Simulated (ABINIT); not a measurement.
# A GW chain in ABINIT: CaF2 (Fluorite), part 2 of 2

Wanted: ground state, empty states, screening and self-energy for CaF2 (Fluorite).

ABINIT 10.8.3; PBE and many-body steps on it, plane waves. Known limits of the many-body steps: not at the basis limit; coarse k mesh.

So far. Step 2 (Ground state): The gap is indirect, with the least direct gap 0.25 eV higher. Step 3 (Bands along the symmetry lines): The gap is 7.332 eV, as in the run before at this level.

**4. Empty states on the mesh, 4×4×4 mesh, 112 bands**

Level of this step: DFT, PBE, plane waves, norm-conserving pseudopotentials (ABINIT).

The sums over transitions need many empty states on a uniform mesh; this step solves for them.

run.abi reads:

```
acell 3*1.0 Angstrom
rprim 
  0.000000000000 2.731000000000 2.731000000000
  2.731000000000 0.000000000000 2.731000000000
  2.731000000000 2.731000000000 -0.000000000000
ntypat 2
znucl 20 9
natom 3
typat 1 2 2
xred 
  0.000000000000 0.000000000000 0.000000000000
  0.250000000000 0.250000000000 0.250000000000
  0.750000000000 0.750000000000 0.750000000000
pp_dirpath "pseudos"
pseudos "Ca.upf, F.upf"
ecut 36
ngkpt 4 4 4
nshiftk 1
shiftk 0 0 0
kptopt 1
chksymbreak 0
irdden 1
istwfk *1
nband 112
prtvol 0
optdriver 6
gwr_task "HDIAGO"
paral_kgb 0
occopt 1
indata_prefix "in"
outdata_prefix "out"
tmpdata_prefix "tmp"
```

Command:

```
$ OMP_NUM_THREADS=1 mpirun -n 4 abinit run.abi > log
```

Numbers of over 12 decimals in the logs are rounded to 6 here.

Output:

```text
[banner, memory and clock lines left out]
.Version 10.8.3 of ABINIT. v10.8.2 released Aug 2026.

 Symmetries : space group Fm -3 m (#225); Bravais cF (face-center cubic)
[... echo of the input left out ...]
== DATASET  1 ==================================================================
-   mpi_nproc: 4, omp_nthreads: 1 (-1 if OMP is not activated)

--- !DatasetInfo
iteration_state: {dtset: 1, }
dimensions: {natom: 3, nkpt: 8, mband: 112, nsppol: 1, nspinor: 1, nspden: 1, mpw: 2874, }
cutoff_energies: {ecut:  36.0, pawecutdg:  -1.0, }
electrons: {nelect:   2.40000000E+01, charge:   0.00000000E+00, occopt:   1.00000000E+00, tsmear:   1.00000000E-02, }

.Using double precision arithmetic; gwpc =  8

- Reading GS density from: in_DEN

--- Pseudopotential description ------------------------------------------------
- Ca Generated using ONCVPSP code by D. R. Hamann
- 20.00000  10.00000  171031                  znucl, zion, pspdat
12 -101130 2 -1 1766                          pspcod,pspxc,lmax,lloc,mmax
     nproj     2     2     2
  pspatm : epsatm=   12.33471919
         --- l  ekb(1:nproj) -->
             0   10.063789    0.972391
             1    3.049878    0.471799
             2   -3.406671   -1.078890
 pspatm: atomic psp has been read  and splines computed

- F Generated using ONCVPSP code by D. R. Hamann
-  9.00000   7.00000  171031                  znucl, zion, pspdat
12 -101130 2 -1 832                           pspcod,pspxc,lmax,lloc,mmax
     nproj     2     2     1
  pspatm : epsatm=    4.87625608
         --- l  ekb(1:nproj) -->
             0    6.519403    1.070094
             1   -3.955629   -1.291931
             2   -2.441503
 pspatm: atomic psp has been read  and splines computed

   5.30093553E+02                                ecore*ucvol(ha*bohr**3)

 Total charge density [el/Bohr^3]
)     Maximum=    1.4530E+00  at reduced coord.    0.7500    0.7750    0.8000
)     Minimum=    9.0567E-04  at reduced coord.    0.5000    0.5000    0.5000
   Integrated=    2.4000E+01

 === KS gaps after direct diagonalization ===
 Indirect band gap semiconductor
 Fundamental gap:     7.332 (eV)
   VBM:     1.210 (eV) at k: [ 5.0000E-01,  5.0000E-01,  0.0000E+00]
   CBM:     8.542 (eV) at k: [ 0.0000E+00,  0.0000E+00,  0.0000E+00]
 Direct gap:         7.585 (eV) at k: [ 0.0000E+00,  0.0000E+00,  0.0000E+00]

== END DATASET(S) ==============================================================

 -outvars: echo values of variables after computation  --------
           etotal      0.0000000000E+00
            nband         112
             nkpt           8
          spgroup         225
 [... the other variables as echoed above ...]

 Calculation completed.
```

Elapsed: 31 s, on 4 MPI ranks of Arm Neoverse V2, shared host; peak memory 2 GiB.

Numbers from this step:

| Item | Value |
| --- | --- |
| gap | 7.332 eV |
| k of the valence top | 0.5, 0.5, 0 |
| k of the conduction bottom | 0, 0, 0 |
| least direct gap | 7.585 eV |
| k points computed | 8 |
| lowest point of the top converged band, above the valence top | 93.0746 eV |

On this mesh the gap is 7.332 eV.

**5. Screening, 4×4×4 mesh, 104 bands, screening to 163.3 eV**

The RPA dielectric matrix is built and inverted for each q.

This step: RPA screening on PBE, plane waves, norm-conserving pseudopotentials.

Changes to run.abi since step 4:

```diff
@@ -21,10 +21,11 @@
 chksymbreak 0
-irdden 1
 istwfk *1
-nband 112
-prtvol 0
-optdriver 6
-gwr_task "HDIAGO"
-paral_kgb 0
 occopt 1
+irdwfk 1
+optdriver 3
+nband 104
+ecuteps 6
+inclvkb 2
+awtr 1
+symchi 1
 indata_prefix "in"
```

Output:

```text
.Version 10.8.3 of ABINIT. v10.8.2 released Aug 2026.

 Symmetries : space group Fm -3 m (#225); Bravais cF (face-center cubic)
[... echo of the input left out ...]
== DATASET  1 ==================================================================
-   mpi_nproc: 4, omp_nthreads: 1 (-1 if OMP is not activated)

--- !DatasetInfo
iteration_state: {dtset: 1, }
dimensions: {natom: 3, nkpt: 8, mband: 104, nsppol: 1, nspinor: 1, nspden: 1, mpw: 2874, }
cutoff_energies: {ecut:  36.0, pawecutdg:  -1.0, }
electrons: {nelect:   2.40000000E+01, charge:   0.00000000E+00, occopt:   1.00000000E+00, tsmear:   1.00000000E-02, }

 SCREENING: Calculation of the susceptibility and dielectric matrices

 Based on a program developped by R.W. Godby, V. Olevano, G. Onida, and L. Reining.
 Incorporated in ABINIT by V. Olevano, G.-M. Rignanese, and M. Torrent.
.Using double precision arithmetic ; gwpc =  8

[... cell and pseudopotentials left out ...]
--------------------------------------------------------------------------------

 ==== K-mesh for the wavefunctions ====
 Number of points in the irreducible wedge :     8
[... list of points left out ...]
 Together with 48 symmetry operations and time-reversal symmetry
 yields    64 points in the full Brillouin Zone.

 ==== Q-mesh for the screening function ====
 Number of points in the irreducible wedge :     8
[... list of points left out ...]
 Together with 48 symmetry operations and time-reversal symmetry
 yields    64 points in the full Brillouin Zone.

 setmesh: FFT mesh size selected  =    27x   27x   27
          total number of points  =        19683

 vcoul_init : cutoff-mode = AUXILIARY_FUNCTION
 q-points for optical limit:   1
     1)      0.000010    0.000020    0.000030

- screening: taking advantage of time-reversal symmetry
- Maximum band index for partially occupied states nbvw = 12
- Remaining bands to be divided among processors   nbcw = 92
- Number of bands treated by each node ~23

 Number of electrons calculated from density =   24.0000; Expected =   24.0000
 average of density, n =  0.087301
 r_s =    1.3984
 omega_plasma =   28.5013 [eV]

 calculating chi0 at frequencies [eV] :
  1    0.000000E+00    0.000000E+00
  2    0.000000E+00    2.850135E+01

--------------------------------------------------------------------------------
  q-point number  1        q = ( 0.000000, 0.000000, 0.000000) [r.l.u.]
--------------------------------------------------------------------------------
[... chi0 elements left out ...]
 For q-point:  0.000010 0.000020 0.000030
  dielectric constant =   2.1797
  dielectric constant without local fields =   2.3607

  Average fulfillment of the sum rule on Im[epsilon] for q-point    1 :     62.71  [%]
[... wings left out ...]
  q-point number  2        q = ( 0.250000, 0.000000, 0.000000) [r.l.u.]
--------------------------------------------------------------------------------
[... chi0 elements left out ...]
  Average fulfillment of the sum rule on Im[epsilon] for q-point    2 :     72.82  [%]

 [... 6 further q-points ...]
```

Wall time 18 s (4 MPI ranks); peak memory 0.73 GiB; 72 s of CPU time.

Numbers from this step:

```yaml
eps_infinity_with_local_fields_on_this_mesh_along_the_program_s_q_direction: 2.180
the_same_without_local_fields: 2.361
plasma_frequency: 28.50 eV
plane_waves_in_the_screening_matrix: 181
```

Local fields lower ε∞ by 8 %. On a Γ-centred mesh this coarse the value itself is usually too large, while a short band sum pulls it down.

**6. Self-energy, 4×4×4 mesh, 104 bands, screening to 163.3 eV**

The self-energy is evaluated for the states that the input lists, and the levels follow from it, in one-shot runs by the linearised quasiparticle equation.

This step: G0W0 on PBE, plane waves, norm-conserving pseudopotentials.

Changes to run.abi since step 5:

```diff
@@ -24,8 +24,17 @@
 irdwfk 1
-optdriver 3
+optdriver 4
 nband 104
+gwcalctyp 0
+ecutsigx 36
+symsigma 1
+nkptgw 2
+kptgw 
+  0.5000000000 0.5000000000 0.0000000000
+  0.0000000000 0.0000000000 0.0000000000
+bdgw 
+  10 14
+  10 15
 ecuteps 6
-inclvkb 2
-awtr 1
-symchi 1
+irdscr 1
+ppmodel 1
 indata_prefix "in"
```

Output:

```text
.Version 10.8.3 of ABINIT. v10.8.2 released Aug 2026.

 Symmetries : space group Fm -3 m (#225); Bravais cF (face-center cubic)
[... echo of the input left out ...]
== DATASET  1 ==================================================================
-   mpi_nproc: 4, omp_nthreads: 1 (-1 if OMP is not activated)

--- !DatasetInfo
iteration_state: {dtset: 1, }
dimensions: {natom: 3, nkpt: 8, mband: 104, nsppol: 1, nspinor: 1, nspden: 1, mpw: 2874, }
cutoff_energies: {ecut:  36.0, pawecutdg:  -1.0, }
electrons: {nelect:   2.40000000E+01, charge:   0.00000000E+00, occopt:   1.00000000E+00, tsmear:   1.00000000E-02, }

 SIGMA: Calculation of the GW corrections

 Based on a program developped by R.W. Godby, V. Olevano, G. Onida, and L. Reining.
 Incorporated in ABINIT by V. Olevano, G.-M. Rignanese, and M. Torrent.
.Using double precision arithmetic ; gwpc =  8

[... cell and pseudopotentials left out ...]
--------------------------------------------------------------------------------

 ==== K-mesh for the wavefunctions ====
 Number of points in the irreducible wedge :     8
[... list of points left out ...]
 Together with 48 symmetry operations and time-reversal symmetry
 yields    64 points in the full Brillouin Zone.

 ==== Q-mesh for screening function ====
 Number of points in the irreducible wedge :     8
[... list of points left out ...]
 Together with 48 symmetry operations and time-reversal symmetry
 yields    64 points in the full Brillouin Zone.

 vcoul_init : cutoff-mode = AUXILIARY_FUNCTION
 q-points for optical limit:   1
     1)      0.000010    0.000020    0.000030
 setmesh: FFT mesh size selected  =    40x   40x   40
          total number of points  =        64000

 Number of electrons calculated from density =   24.0000; Expected =   24.0000
 average of density, n =  0.087301
 r_s =    1.3984
 omega_plasma =   28.5013 [eV]

 === KS Band Gaps ===
  >>>> For spin  1
   Minimum direct gap =   7.5850 [eV], located at k-point      :   0.0000  0.0000  0.0000
   Fundamental gap    =   7.3322 [eV], Top of valence bands at :   0.5000  0.5000  0.0000
                                       Bottom of conduction at :   0.0000  0.0000  0.0000
 SIGMA fundamental parameters:
 PLASMON POLE MODEL  1
 number of plane-waves for SigmaX                 2741
 number of plane-waves for SigmaC and W            181
 number of plane-waves for wavefunctions          2741
 number of bands                                   104
 number of independent spin polarizations            1
 number of spinorial components                      1
 number of k-points in IBZ                           8
 number of q-points in IBZ                           8
 number of symmetry operations                      48
 number of k-points in BZ                           64
 number of q-points in BZ                           64
 number of frequencies for dSigma/dE                 9
 frequency step for dSigma/dE [eV]                0.25
 number of omega for Sigma on real axis              0
 max omega for Sigma on real axis  [eV]           0.00
 zcut for avoiding poles [eV]                     0.10

 EPSILON^-1 parameters (SCR file):
 dimension of the eps^-1 matrix on file            181
 dimension of the eps^-1 matrix used               181
 number of plane-waves for wavefunctions          2741
 number of bands                                   104
 number of q-points in IBZ                           8
 number of frequencies                               2
 number of real frequencies                          1
 number of imag frequencies                          1

 matrix elements of self-energy operator (all in [eV])

 Perturbative Calculation

--- !SelfEnergy_ee
iteration_state: {dtset: 1, }
kpoint     : [   0.500,    0.500,    0.000, ]
spin       : 1
KS_gap     :    8.145
QP_gap     :   12.503
Delta_QP_KS:    4.359
data: !SigmaeeData |
     Band     E0 <VxcDFT>   SigX SigC(E0)      Z dSigC/dE  Sig(E)    E-E0       E
       10   0.851 -22.573 -30.056   5.005   0.817  -0.224 -24.597  -2.024  -1.173
       11   0.851 -22.573 -30.056   5.005   0.817  -0.224 -24.597  -2.024  -1.173
       12   1.210 -23.182 -30.691   5.095   0.816  -0.225 -25.153  -1.971  -0.761
       13   9.354 -13.312  -7.380  -3.212   0.878  -0.139 -10.924   2.388  11.742
       14  10.751 -15.901  -8.397  -3.789   0.874  -0.145 -12.656   3.246  13.996

--- !SelfEnergy_ee
iteration_state: {dtset: 1, }
kpoint     : [   0.000,    0.000,    0.000, ]
spin       : 1
KS_gap     :    7.585
QP_gap     :   10.577
Delta_QP_KS:    2.992
data: !SigmaeeData |
     Band     E0 <VxcDFT>   SigX SigC(E0)      Z dSigC/dE  Sig(E)    E-E0       E
       10   0.957 -22.744 -30.279   5.037   0.817  -0.224 -24.785  -2.041  -1.085
       11   0.957 -22.744 -30.279   5.037   0.817  -0.224 -24.785  -2.041  -1.085
       12   0.957 -22.744 -30.279   5.037   0.817  -0.224 -24.785  -2.041  -1.085
       13   8.542  -9.286  -5.096  -3.123   0.891  -0.122  -8.335   0.951   9.493
       14  10.399 -14.763  -7.258  -3.843   0.876  -0.142 -11.557   3.206  13.606
       15  10.399 -14.763  -7.258  -3.843   0.876  -0.142 -11.557   3.206  13.606

== END DATASET(S) ==============================================================
================================================================================

 -outvars: echo values of variables after computation  --------
           etotal      0.0000000000E+00
            nband         104
             nkpt           8
          spgroup         225
 [... the other variables as echoed above ...]

 Calculation completed.
```

Run time: 6.3 s. Hardware: 4 MPI ranks; peak memory 0.69 GiB; 25 s of CPU time.

Numbers from this step:

- G0W0 gap on the points computed: 10.25 eV
- starting gap on the mesh: 7.332 eV
- k of the valence top: 0.5, 0.5, 0
- k of the conduction bottom: 0, 0, 0
- Z at the valence top: 0.816
- Z at the conduction bottom: 0.891
- least direct G0W0 gap on the computed points: 10.58 eV

The gap on the mesh goes from 7.33 eV to 10.25 eV, a correction of +2.92 eV.

Limits: finite bands, cutoff and mesh; coarse k mesh. v1 is the top filled band, c1 the lowest empty one. The levels before and after the correction (eV, zero at the valence-band top of each column):

```csv
,conduction bottom,valence top
Kohn-Sham,7.33,0.00
G0W0,10.25,0.00
```

```csv
,level,energy (eV)
Kohn-Sham,(0.5 0.5 0) v3-v2,-0.358
Kohn-Sham,(0.5 0.5 0) v1,0.000
Kohn-Sham,(0.5 0.5 0) c1,8.145
Kohn-Sham,(0.5 0.5 0) c2,9.541
Kohn-Sham,Γ v3-v1,-0.253
Kohn-Sham,Γ c1,7.332
Kohn-Sham,Γ c2-c3,9.190
G0W0,(0.5 0.5 0) v3-v2,-0.412
G0W0,(0.5 0.5 0) v1,0.000
G0W0,(0.5 0.5 0) c1,12.503
G0W0,(0.5 0.5 0) c2,14.757
G0W0,Γ v3-v1,-0.324
G0W0,Γ c1,10.254
G0W0,Γ c2-c3,14.367
```

**7. Where the time went**

Times are wall times on 4 MPI ranks of Arm Neoverse V2, shared host, good to a factor of about two.

```csv
step,time,share,memory (GiB)
ground state,7.6 s,10 %,0.29
bands along the symmetry lines,11 s,15 %,0.28
empty states on the mesh,31 s,42 %,2.0
screening,18 s,24 %,0.73
self-energy,6.3 s,9 %,0.69
```

**8. Summary of results**

* PBE gap: 7.33 eV, indirect
* G0W0 gap on the mesh: 10.25 eV
* GW settings: 4×4×4 mesh, 104 bands, screening to 163.3 eV, Godby-Needs plasmon pole
* known limits: not at the basis limit; coarse k mesh

**Reading.** G0W0 moves the gap on the mesh from 7.33 eV to 10.25 eV (+2.92 eV), with Z of 0.82 and 0.89 at the edges. Local fields lower the RPA ε∞ on this mesh from 2.36 to 2.18; a Γ-centred mesh this coarse tends to raise both, most where the direct gap is narrow, while a short band sum lowers them. Only 2 of the mesh's irreducible points were corrected, so a valley elsewhere could overtake. The dearest step here is «empty states on the mesh». Bands and cutoff are finite, so the gap is not at the basis limit. The miss can reach some tenths of an eV and take either sign; the mesh is an error of its own. In the G0W0 run levels were corrected at 2 k points alone, so a gap called «on the mesh» is the least over those, and an edge elsewhere would be missed. The 4×4×4 mesh is coarse for this cell, which bears on the long-range parts of exchange and screening.

[Paths, hosts, dates, memory and timing lines, banners, echoed tables and standing remarks are left out of the program output.]

[Logs are printed without paths, hosts, clocks, repeated set-up lines and the standing remarks that a program may print on its own settings, such as how far it seeks lower states.]

[Runs of the session that timed out or met a known fault of the program may be left out.]

[Hosts, paths, dates, database ids (printed as entryN), source tags and the programs' standing remarks are cut or masked in the printed files.]

[G0W0 gaps are taken among the corrected bands and points alone; a level outside them can change the order at an edge.]

[Where the unnamed code stands beside ABINIT at settings called matched, ABINIT's density can come from a denser mesh and the files from another edition; pairs whose starting gaps differed by over 0.03 eV were left out, so agreement reads better than it is.]
